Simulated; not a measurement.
**V_Al-H2 (0) in a 64-atom cell of AlAs (F-43m)**

Aim: the structure, spin and electronic states of V_Al-H2 in AlAs (F-43m) with charge 0. The model is a cell of 64 host atoms with 1 Al taken out and 2 H put in.

Calculated with an electronic-structure code; plane-wave PAW DFT, PBE; relaxation and single points of a defect supercell.

### Step 1. The starting structure

The cell holds 65 atoms: 31 Al, 32 As and 2 H. Its edges and angles: a = 11.456 Å, b = 11.456 Å, c = 11.456 Å, α = 90.0°, β = 90.0°, γ = 90.0°. It derives from AlAs (space group F-43m). Nearest the centre at fractional (0.500, 0.500, 0.500): H64 at 0.94 Å, H65 at 0.94 Å, As46 at 2.48 Å, As8 at 2.48 Å, As53 at 2.48 Å, As31 at 2.48 Å, Al58 at 4.05 Å, Al57 at 4.05 Å.

Coordinates:

```xyz
65
Lattice="11.4558 0.0000 0.0000 0.0000 0.0000 -11.4558 0.0000 11.4558 0.0000" Properties=species:S:1:pos:R:3 pbc="T T T"
Al    0.0000    0.0000    0.0000
Al    0.0000    2.8639   -2.8639
Al    2.8639    2.8639    0.0000
Al    2.8639    0.0000   -2.8639
As    1.4320    4.2959   -1.4320
As    1.4320    1.4320   -4.2959
As    4.2959    1.4320   -1.4320
As    4.2959    4.2959   -4.2959
Al    0.0000    5.7279    0.0000
Al    0.0000    8.5918   -2.8639
Al    2.8639    8.5918    0.0000
Al    2.8639    5.7279   -2.8639
As    1.4320   10.0238   -1.4320
As    1.4320    7.1599   -4.2959
As    4.2959    7.1599   -1.4320
As    4.2959   10.0238   -4.2959
Al    0.0000    0.0000   -5.7279
Al    0.0000    2.8639   -8.5918
Al    2.8639    2.8639   -5.7279
Al    2.8639    0.0000   -8.5918
As    1.4320    4.2959   -7.1599
As    1.4320    1.4320  -10.0238
As    4.2959    1.4320   -7.1599
As    4.2959    4.2959  -10.0238
Al    0.0000    5.7279   -5.7279
Al    0.0000    8.5918   -8.5918
Al    2.8639    8.5918   -5.7279
Al    2.8639    5.7279   -8.5918
As    1.4320   10.0238   -7.1599
As    1.4320    7.1599  -10.0238
As    4.2959    7.1599   -7.1599
As    4.2959   10.0238  -10.0238
Al    5.7279    0.0000    0.0000
Al    5.7279    2.8639   -2.8639
Al    8.5918    2.8639    0.0000
Al    8.5918    0.0000   -2.8639
As    7.1599    4.2959   -1.4320
As    7.1599    1.4320   -4.2959
As   10.0238    1.4320   -1.4320
As   10.0238    4.2959   -4.2959
Al    5.7279    5.7279    0.0000
Al    5.7279    8.5918   -2.8639
Al    8.5918    8.5918    0.0000
Al    8.5918    5.7279   -2.8639
As    7.1599   10.0238   -1.4320
As    7.1599    7.1599   -4.2959
As   10.0238    7.1599   -1.4320
As   10.0238   10.0238   -4.2959
Al    5.7279    0.0000   -5.7279
Al    5.7279    2.8639   -8.5918
Al    8.5918    2.8639   -5.7279
Al    8.5918    0.0000   -8.5918
As    7.1599    4.2959   -7.1599
As    7.1599    1.4320  -10.0238
As   10.0238    1.4320   -7.1599
As   10.0238    4.2959  -10.0238
Al    5.7279    8.5918   -8.5918
Al    8.5918    8.5918   -5.7279
Al    8.5918    5.7279   -8.5918
As    7.1599   10.0238   -7.1599
As    7.1599    7.1599  -10.0238
As   10.0238    7.1599   -7.1599
As   10.0238   10.0238  -10.0238
H     5.1876    5.1876   -5.1876
H     5.1876    6.2681   -6.2681
```

Screening for the image-charge correction: ε∞ = 9.50, ε0 = 11.56, from a response run on this crystal (DFPT, PBE) at that run's own cell.

The cell's shortest repeat is 11.5 Å.

The run is spin-polarised, with the moment locked to 1 μB.

### Step 2. Geometry, PBE

Each atom starts 0.05 Å or so off its site in a random direction: a symmetric start keeps its symmetry, and would miss off-centre moves and Jahn–Teller distortions. Forces are taken at the zone centre alone. The electron count is odd, so at least one spin is unpaired; this run locks the moment at 1 μB.

The input, q0_M1.relax_smeared/input.yaml:

```yaml
crystal:
  lattice:
    - [5.72788361, 0.0, 0.0]
    - [0.0, 0.0, -5.72788361]
    - [0.0, 5.72788361, 0.0]
  atoms:
    - { symbol: Al, position: [0.0, 0.0, 0.0] }
    - { symbol: Al, position: [0.0, 0.5, 0.5] }
    - { symbol: Al, position: [0.5, 0.0, 0.5] }
    - { symbol: Al, position: [0.5, 0.5, 0.0] }
    - { symbol: As, position: [0.25, 0.25, 0.75] }
    - { symbol: As, position: [0.25, 0.75, 0.25] }
    - { symbol: As, position: [0.75, 0.25, 0.25] }
    - { symbol: As, position: [0.75, 0.75, 0.75] }
  supercell: [2, 2, 2]
  defects:
    - { vacancy: 56 }
    - { interstitial: { symbol: H, position: [0.45284, 0.45284, 0.45284] } }
    - { interstitial: { symbol: H, position: [0.45284, 0.54716, 0.54716] } }
basis:
  ecutwfc: 420
  xc_grid: 2
hamiltonian:
  xc: pbe
kpoints:
  mp_grid: { grid: [1, 1, 1] }
magnetization:
  spin_polarized: true
  initial_magnetization: 1
  spin_locking: { lock_magnetization: hard }
scf:
  occupations: { method: fermi_dirac, width: 0.01 }
  max_iter: 60
output:
  forces: true
  charged_corrections:
    epsilon: 9.5
    static_epsilon: 11.56
    defect_position: [0.5, 0.5, 0.5]
relax:
  f_tol: 0.01
  max_steps: 80
  random_displacement: { amplitude: 0.05, seed: 6968 }
checkpoint:
  write: "../q0_M1.relax_smeared.run"
  compress: false
  write_wavefunctions: true
  write_every: 100000
```

Command:

```sh
> dft run input.yaml --threads 4 --pin off --max-ram 7536MiB --backend cpu --events-out ev --progress --plain --runs-dir out
```

Numbers of over 12 decimals in the logs are rounded to 6 here.

Log:

```text
[... repeated set-up lines and file paths are left out, and long positions are rounded to six places ...]
Engine: dft, aarch64-unknown-linux-gnu
Pseudopotentials: kind: paw
Pseudopotential: Al, paw, valence charge 3, recommended cutoff 420 eV (normal), Al.paw
Pseudopotential: As, paw, valence charge 15, recommended cutoff 420 eV (normal), As.paw
Pseudopotential: H, paw, valence charge 1, recommended cutoff 420 eV (normal), H.paw
Functional definition: PBE
  parameter kappa = 0.804
  parameter beta = 0.066725
  exchange = pbe_x(kappa = kappa, mu = beta*pi^2/3)
  correlation = pbe_c(beta = beta)
Crystal: 65 atoms, lattice volume = 1503.393 Å³
Basis set: ecut = 420 eV, 29423 PW (Γ), exchange–correlation on 160×160×160 points (8 copies of the dense FFT grid, shifted against one another)
Bands: 353, of which v1, the nominal top of the filled ones, is band 288 counted from 1 (287 counted from 0)
Symmetry: 1 space group operations
k-points: 1
Non-local potential: Al, projectors of the file, l = 0: 2, l = 1: 2, l = 2: 1
Non-local potential: As, projectors of the file, l = 0: 2, l = 1: 2, l = 2: 3, l = 3: 1
Non-local potential: H, projectors of the file, l = 0: 2, l = 1: 1
PAW form: soft (Blöchl's): semilocal exchange-correlation on the pseudo side does not see the compensation charge
PAW one-centre angular grid: Al, 110 points (default); XC on 64 Gauss nodes
PAW one-centre angular grid: As, 590 points (default); XC on 64 Gauss nodes
PAW one-centre angular grid: H, 110 points (default); XC on 64 Gauss nodes
Initial density: superposition of atomic densities (chi_scale 0.1, normalization cell)
Starting moments: Σ|m| = 1 μB on 65 of 65 sites
Initial wavefunctions: pseudopotential atomic-orbital guess
Functional: x = pbe(κ = 0.804, μ = 0.219515), c = pbe(β = 0.066725)
SCF iter   1: F=—  HF=-172121.519098 eV  |F-HF|=—  |Δ(HF+E_count)|=         —  Δρ=1.97e-2 (↑1.97e-2 ↓1.94e-2)  dr2=3.10e1  dr2_m=4.11e-2  M=1.000 μB ∫|m|=1.015 μB  β_m=0.30  ethr=3.10e-3  ⟨swp⟩=5.0  Hψ=2472  notcnv=0  defer=82
preconditioner: auto → Resta (q_TF=auto, 2.324 Å⁻¹)  ε∞=4.1  [insulator: Δε(μ)=0.304 eV  Ē_g=8.626 eV  σ=0.010 eV  W_gap=1.00  n_scr=304 (ndim 8)  ℏωp=15.3 eV  f_vac=0.000  D(μ)=0.00/eV (n_scr^D=0)  ε∞_Penn≈4.1]
spin=Collinear: Resta preconditioning applied to the charge; magnetization (m = ρ↑ − ρ↓) channel mixes plain (no charge-response kernel on spin).
SCF iter   2: F=—  HF=-172117.832075 eV  |F-HF|=—  |Δ(HF+E_count)|=    3.69e0  Δρ=1.46e-2 (↑1.46e-2 ↓1.44e-2)  dr2=1.61e1  dr2_m=2.40e-2  M=1.000 μB ∫|m|=1.026 μB  β_m=0.65  ethr=3.10e-3  ⟨swp⟩=1.0  Hψ=812  notcnv=0  defer=110
SCF iter   3: F=—  HF=-172114.397049 eV  |F-HF|=—  |Δ(HF+E_count)|=    3.44e0  Δρ=2.37e-3 (↑2.37e-3 ↓2.37e-3)  dr2=3.81e-1  dr2_m=1.53e-4  M=1.000 μB ∫|m|=1.107 μB  β_m=0.62  ethr=2.80e-3  ⟨swp⟩=2.0  Hψ=844  notcnv=0  defer=116
SCF iter   4: F=—  HF=-172114.333101 eV  |F-HF|=—  |Δ(HF+E_count)|=   6.39e-2  Δρ=1.14e-3 (↑1.14e-3 ↓1.14e-3)  dr2=8.24e-2  dr2_m=3.68e-5  M=1.000 μB ∫|m|=1.122 μB  β_m=0.76  ethr=6.62e-5  ⟨swp⟩=4.0  Hψ=1425  notcnv=0  defer=114
SCF iter   5: F=—  HF=-172114.396618 eV  |F-HF|=—  |Δ(HF+E_count)|=   6.35e-2  Δρ=2.70e-4 (↑2.65e-4 ↓2.70e-4)  dr2=6.99e-3  dr2_m=5.47e-6  M=1.000 μB ∫|m|=1.128 μB  β_m=0.88  ethr=1.43e-5  ⟨swp⟩=3.0  Hψ=872  notcnv=0  defer=114
SCF iter   6: F=—  HF=-172114.406931 eV  |F-HF|=—  |Δ(HF+E_count)|=   1.03e-2  Δρ=1.20e-4 (↑8.42e-5 ↓1.20e-4)  dr2=1.71e-3  dr2_m=1.93e-5  M=1.000 μB ∫|m|=1.128 μB  β_m=0.87  ethr=1.22e-6  ⟨swp⟩=2.0  Hψ=881  notcnv=0  defer=114
SCF iter   7: F=—  HF=-172114.407643 eV  |F-HF|=—  |Δ(HF+E_count)|=   7.12e-4  Δρ=6.77e-5 (↑3.24e-5 ↓6.77e-5)  dr2=4.78e-4  dr2_m=9.75e-6  M=1.000 μB ∫|m|=1.128 μB  β_m=0.77  ethr=2.97e-7  ⟨swp⟩=2.0  Hψ=988  notcnv=0  defer=114
SCF iter   8: F=—  HF=-172114.407663 eV  |F-HF|=—  |Δ(HF+E_count)|=   1.94e-5  Δρ=1.44e-5 (↑1.26e-5 ↓1.44e-5)  dr2=2.42e-5  dr2_m=1.21e-7  M=1.000 μB ∫|m|=1.128 μB  β_m=0.74  ethr=8.31e-8  ⟨swp⟩=2.0  Hψ=867  notcnv=0  defer=114
SCF iter   9: F=-172114.407677 eV  HF=-172114.407675 eV  |F-HF|=2.20e-6  |Δ(HF+E_count)|=   1.20e-5  Δρ=4.29e-6 (↑4.20e-6 ↓4.29e-6)  dr2=1.21e-6  dr2_m=1.32e-9  M=1.000 μB ∫|m|=1.128 μB  ethr=4.35e-10  ⟨swp⟩=2.0  Hψ=2072  notcnv=0
SCF 1 converged in 9 iterations: F = -172114.407677 eV  dr2 = 1.21e-6
  greatest PAW one-centre occupation: 0.999 electrons in one spin orbital (limit 2), on the As atom at site 52 (counted from 0), in its partial waves of l = 2
relax step   1: F+E_penalty+E_count = -172114.40767673 eV  Δ(F+E_penalty+E_count) = +0.000e0 eV  max|allowed force component| = 1.391e0 eV/Å  Δτ_max = 0.0000 Å  (9 SCF iters, dr2 threshold 2.50e-6 eV, accepted)
[... the SCF cycles and remarks between the steps are left out from here to the last step ...]
relax step   2: F+E_penalty+E_count = -172115.42356477 eV  Δ(F+E_penalty+E_count) = -1.016e0 eV  max|allowed force component| = 3.147e-1 eV/Å  Δτ_max = 0.1947 Å  (6 SCF iters, dr2 threshold 1.00e-4 eV, accepted)
relax step   3: F+E_penalty+E_count = -172115.50547682 eV  Δ(F+E_penalty+E_count) = -8.191e-2 eV  max|allowed force component| = 4.932e-2 eV/Å  Δτ_max = 0.0808 Å  (6 SCF iters, dr2 threshold 6.19e-6 eV, accepted)
relax step   4: F+E_penalty+E_count = -172115.49365340 eV  Δ(F+E_penalty+E_count) = +1.182e-2 eV  max|allowed force component| = 1.309e-1 eV/Å  Δτ_max = 0.1314 Å  (8 SCF iters, dr2 threshold 1.52e-7 eV, rejected (line search))
relax step   5: F+E_penalty+E_count = -172115.51568593 eV  Δ(F+E_penalty+E_count) = -1.021e-2 eV  max|allowed force component| = 2.228e-2 eV/Å  Δτ_max = 0.0484 Å  (8 SCF iters, accepted)
relax step   6: F+E_penalty+E_count = -172115.51602333 eV  Δ(F+E_penalty+E_count) = -3.374e-4 eV  max|allowed force component| = 3.712e-2 eV/Å  Δτ_max = 0.0123 Å  (6 SCF iters, accepted)
relax step   7: F+E_penalty+E_count = -172115.51631649 eV  Δ(F+E_penalty+E_count) = -2.932e-4 eV  max|allowed force component| = 5.417e-3 eV/Å  Δτ_max = 0.0077 Å  (5 SCF iters, dr2 threshold 2.81e-7 eV, accepted)
iter 1 solved again at ethr=1.14e-11 eV; its pass at ethr=3.10e-3 eV (dr2=6.54e-8 eV) is discarded
SCF iter   1: F=—  HF=-172115.516317 eV  |F-HF|=—  |Δ(HF+E_count)|=         —  Δρ=8.60e-7 (↑7.14e-7 ↓8.60e-7)  dr2=6.54e-8  dr2_m=7.86e-10  M=1.000 μB ∫|m|=1.129 μB  β_m=0.30  ethr=1.14e-11  ⟨swp⟩=1.0  Hψ=1958  notcnv=0  defer=122
SCF iter   2: F=-172115.516317 eV  HF=-172115.516317 eV  |F-HF|=1.09e-8  |Δ(HF+E_count)|=   2.27e-9  Δρ=5.77e-7 (↑5.56e-7 ↓5.77e-7)  dr2=2.70e-8  dr2_m=1.38e-10  M=1.000 μB ∫|m|=1.129 μB  ethr=1.14e-11  ⟨swp⟩=3.0  Hψ=1860  notcnv=0
SCF 8 converged in 2 iterations: F = -172115.516317 eV  dr2 = 2.70e-8
relax step   8: F+E_penalty+E_count = -172115.51631651 eV  Δ(F+E_penalty+E_count) = -2.515e-8 eV  max|allowed force component| = 5.415e-3 eV/Å  Δτ_max = 0.0000 Å  (2 SCF iters, accepted)
NSCF: frozen V_eff on 1 k-points
the band table was solved once a step of the walk had ended and its energy, with any forces and stress, was formed, with the checks that follow a solve (2854 applications of the Hamiltonian). They found nothing against the state; [...]
SCF converged after 2 iterations
Magnetization: 1.0000 μB (288.0000 up, 287.0000 down)
Absolute magnetization: 1.1261 μB (∫|ρ↑−ρ↓|, with the PAW one-centre terms)
Spin contamination: 0.0022 ħ² per cell (⟨S²⟩ above its minimum at these occupations)
Per-site moments (μB) at R_I (Å): [(0.000242974, 1.021859), (-0.000233503, 1.018595), (0.000204488, 1.021088), [... 62 left out ...]
Free energy (F): -172115.516317 eV
Harris-Foulkes:  -172115.516317 eV  (|F-HF|=1.09e-8)
Internal energy: -172115.516317 eV  (E = F + TS)
E sigma→0 (E₀):  -172115.516317 eV
Fermi energy:    6.217086 (↑ 6.750364, ↓ 6.153997) eV
--- Per-component energies (eV) ---
  E_band       = -8758.454691
  E_kinetic    = 4041.932628
  E_local      = -68721.135191  (includes V_loc(G=0)·N_el)
  E_nonlocal   = -21129.390095
  E_hartree    = 36608.819352
  E_xc         = -3775.598516
  E_vxc        = -3446.386520  (∫ρ·V_xc dr)
  E_paw        = -73234.283013  (= ΣΔE_a)
  E_vpaw       = 7278.887684  (= ΣTr[D̂ρ^β])
  E_aug_tail   = -0.002130  (compensation charges beyond the density's cutoff)
  E_ewald      = -45905.859352
  E_smearing   = -0.000000  (= −TS)
  E_closure    = 0.000000  (closes the sum)
  Σ components = -172115.516317   (vs F -172115.516317, Δ=0.00e0)
--- Forces (eV/Å), atoms counted from 1 ---
  atom   1  Al     0.00035289    -0.00015976     0.00008002
  atom   2  Al     0.00056773     0.00037334     0.00073551
  [... 5 atoms left out ...]
  atom   8  As    -0.00292226    -0.00087896     0.00096955
  [... 10 atoms left out ...]
  atom  19  Al     0.00438895     0.00206318     0.00039135
  [... 7 atoms left out ...]
  atom  27  Al     0.00417898    -0.00102272    -0.00034153
  [... 3 atoms left out ...]
  atom  31  As    -0.00270189     0.00076151    -0.00070161
  [... 10 atoms left out ...]
  atom  42  Al    -0.00250636     0.00057347     0.00051628
  [... 1 atom left out ...]
  atom  44  Al    -0.00005680     0.00019903     0.00058932
  [... 1 atom left out ...]
  atom  46  As     0.00286178     0.00103011     0.00041562
  [... 6 atoms left out ...]
  atom  53  As     0.00175381     0.00086449     0.00146598
  [... 10 atoms left out ...]
  atom  64  H      0.00071150     0.00014888    -0.00066154
  atom  65  H      0.00041208    -0.00084902     0.00020746
  max |Σ_I F_I| component: 1.54e-5 eV/Å
--- Band table (eV) ---
  k-point 0 ↑: bands = ["-28.8158", "-28.8156", "-28.7733", "-28.7731", [... 345 left out ...] "11.4634", "11.4721", "11.4768", "11.4962"]
  k-point 0 ↓: bands = ["-28.8150", "-28.8148", "-28.7714", "-28.7712", [... 345 left out ...] "11.4708", "11.4747", "11.4806", "11.4966"]
--- Relaxed structure (8 steps of the walk, 7 accepted, 0 SCFs on fresh bases) ---
  F+E_penalty+E_count = -172115.51631651 eV   max|allowed force component| = 5.415e-3 eV/Å
  atoms:
    - { symbol: Al, position: [0.000556, -0.000210, 0.000366] }
    - { symbol: Al, position: [0.000125, 0.249565, 0.250137] }
    [... 5 atoms left out ...]
    - { symbol: As, position: [0.363355, 0.361699, 0.362246] }
    [... 10 atoms left out ...]
    - { symbol: Al, position: [0.246994, 0.502342, 0.245180] }
    [... 7 atoms left out ...]
    - { symbol: Al, position: [0.247027, 0.497231, 0.755532] }
    [... 3 atoms left out ...]
    - { symbol: As, position: [0.363361, 0.637900, 0.638467] }
    [... 10 atoms left out ...]
    - { symbol: Al, position: [0.504164, 0.254085, 0.746070] }
    [... 1 atom left out ...]
    - { symbol: Al, position: [0.749791, 0.253302, 0.502926] }
    [... 1 atom left out ...]
    - { symbol: As, position: [0.624260, 0.380276, 0.619860] }
    [... 6 atoms left out ...]
    - { symbol: As, position: [0.624517, 0.619587, 0.380573] }
    [... 10 atoms left out ...]
    - { symbol: H, position: [0.442504, 0.436505, 0.437053] }
    - { symbol: H, position: [0.442539, 0.563056, 0.563728] }
```

Wall time 5.2 min (4 threads of Arm Neoverse N1, shared host); peak memory 3 GiB.

The steps of the relaxation:

```csv
step,energy less that of the first step (eV),largest force component (eV/Å)
1,0.0000,1.3906
2,-1.0159,0.3147
3,-1.0978,0.0493
4,-1.0860,0.1309
5,-1.1080,0.0223
6,-1.1083,0.0371
7,-1.1086,0.0054
8,-1.1086,0.0054
```

Relaxation step 4 was tried and not accepted.

The atoms that moved most (Å, from the sites as typed, ahead of the random displacement, the mean shift of all atoms taken out):

| atom | dx | dy | dz | length |
| --- | --- | --- | --- | --- |
| H65 | -0.119 | 0.186 | -0.184 | 0.287 |
| H64 | -0.119 | -0.185 | 0.185 | 0.287 |
| As31 | -0.134 | 0.150 | -0.150 | 0.251 |
| As8 | -0.134 | -0.150 | 0.150 | 0.251 |
| As46 | -0.009 | -0.063 | -0.063 | 0.089 |
| Al57 | 0.051 | 0.050 | -0.049 | 0.086 |
| Al34 | 0.051 | -0.049 | 0.049 | 0.086 |
| As53 | -0.006 | 0.060 | 0.060 | 0.085 |

The largest force component ends at 0.0054 eV/Å, within the tolerance of 0.01 eV/Å. The energy fell by 1.11 eV, counted from the randomly displaced start.

Neighbours of the ideal centre at the end:

```
atom  distance (Å)
 H64         1.218
 H65         1.220
As53         2.405
As46         2.407
 As8         2.730
As31         2.732
Al50         3.978
Al42         3.986
Al51         4.019
Al59         4.020
Al44         4.022
Al58         4.023
```

Neighbours of the added atoms: H64: As8 1.51, H65 2.05, As46 3.02 Å; H65: As31 1.51, H64 2.05, As46 3.02 Å.

(Part 1 of 2 ends here.)

[Logs are printed without paths, hosts, clocks, repeated set-up lines and the standing remarks that a program may print on its own settings, such as how far it seeks lower states.]

[Hosts, paths, dates, database ids (printed as entryN), source tags and the programs' standing remarks are cut or masked in the printed files.]

[A defect's name tells the site on which it was built; relaxed atoms can leave that site.]

[For some hosts the program warned that the k-mesh of the response run may be too coarse for force constants and the static dielectric constant; such warnings are not shown here.]
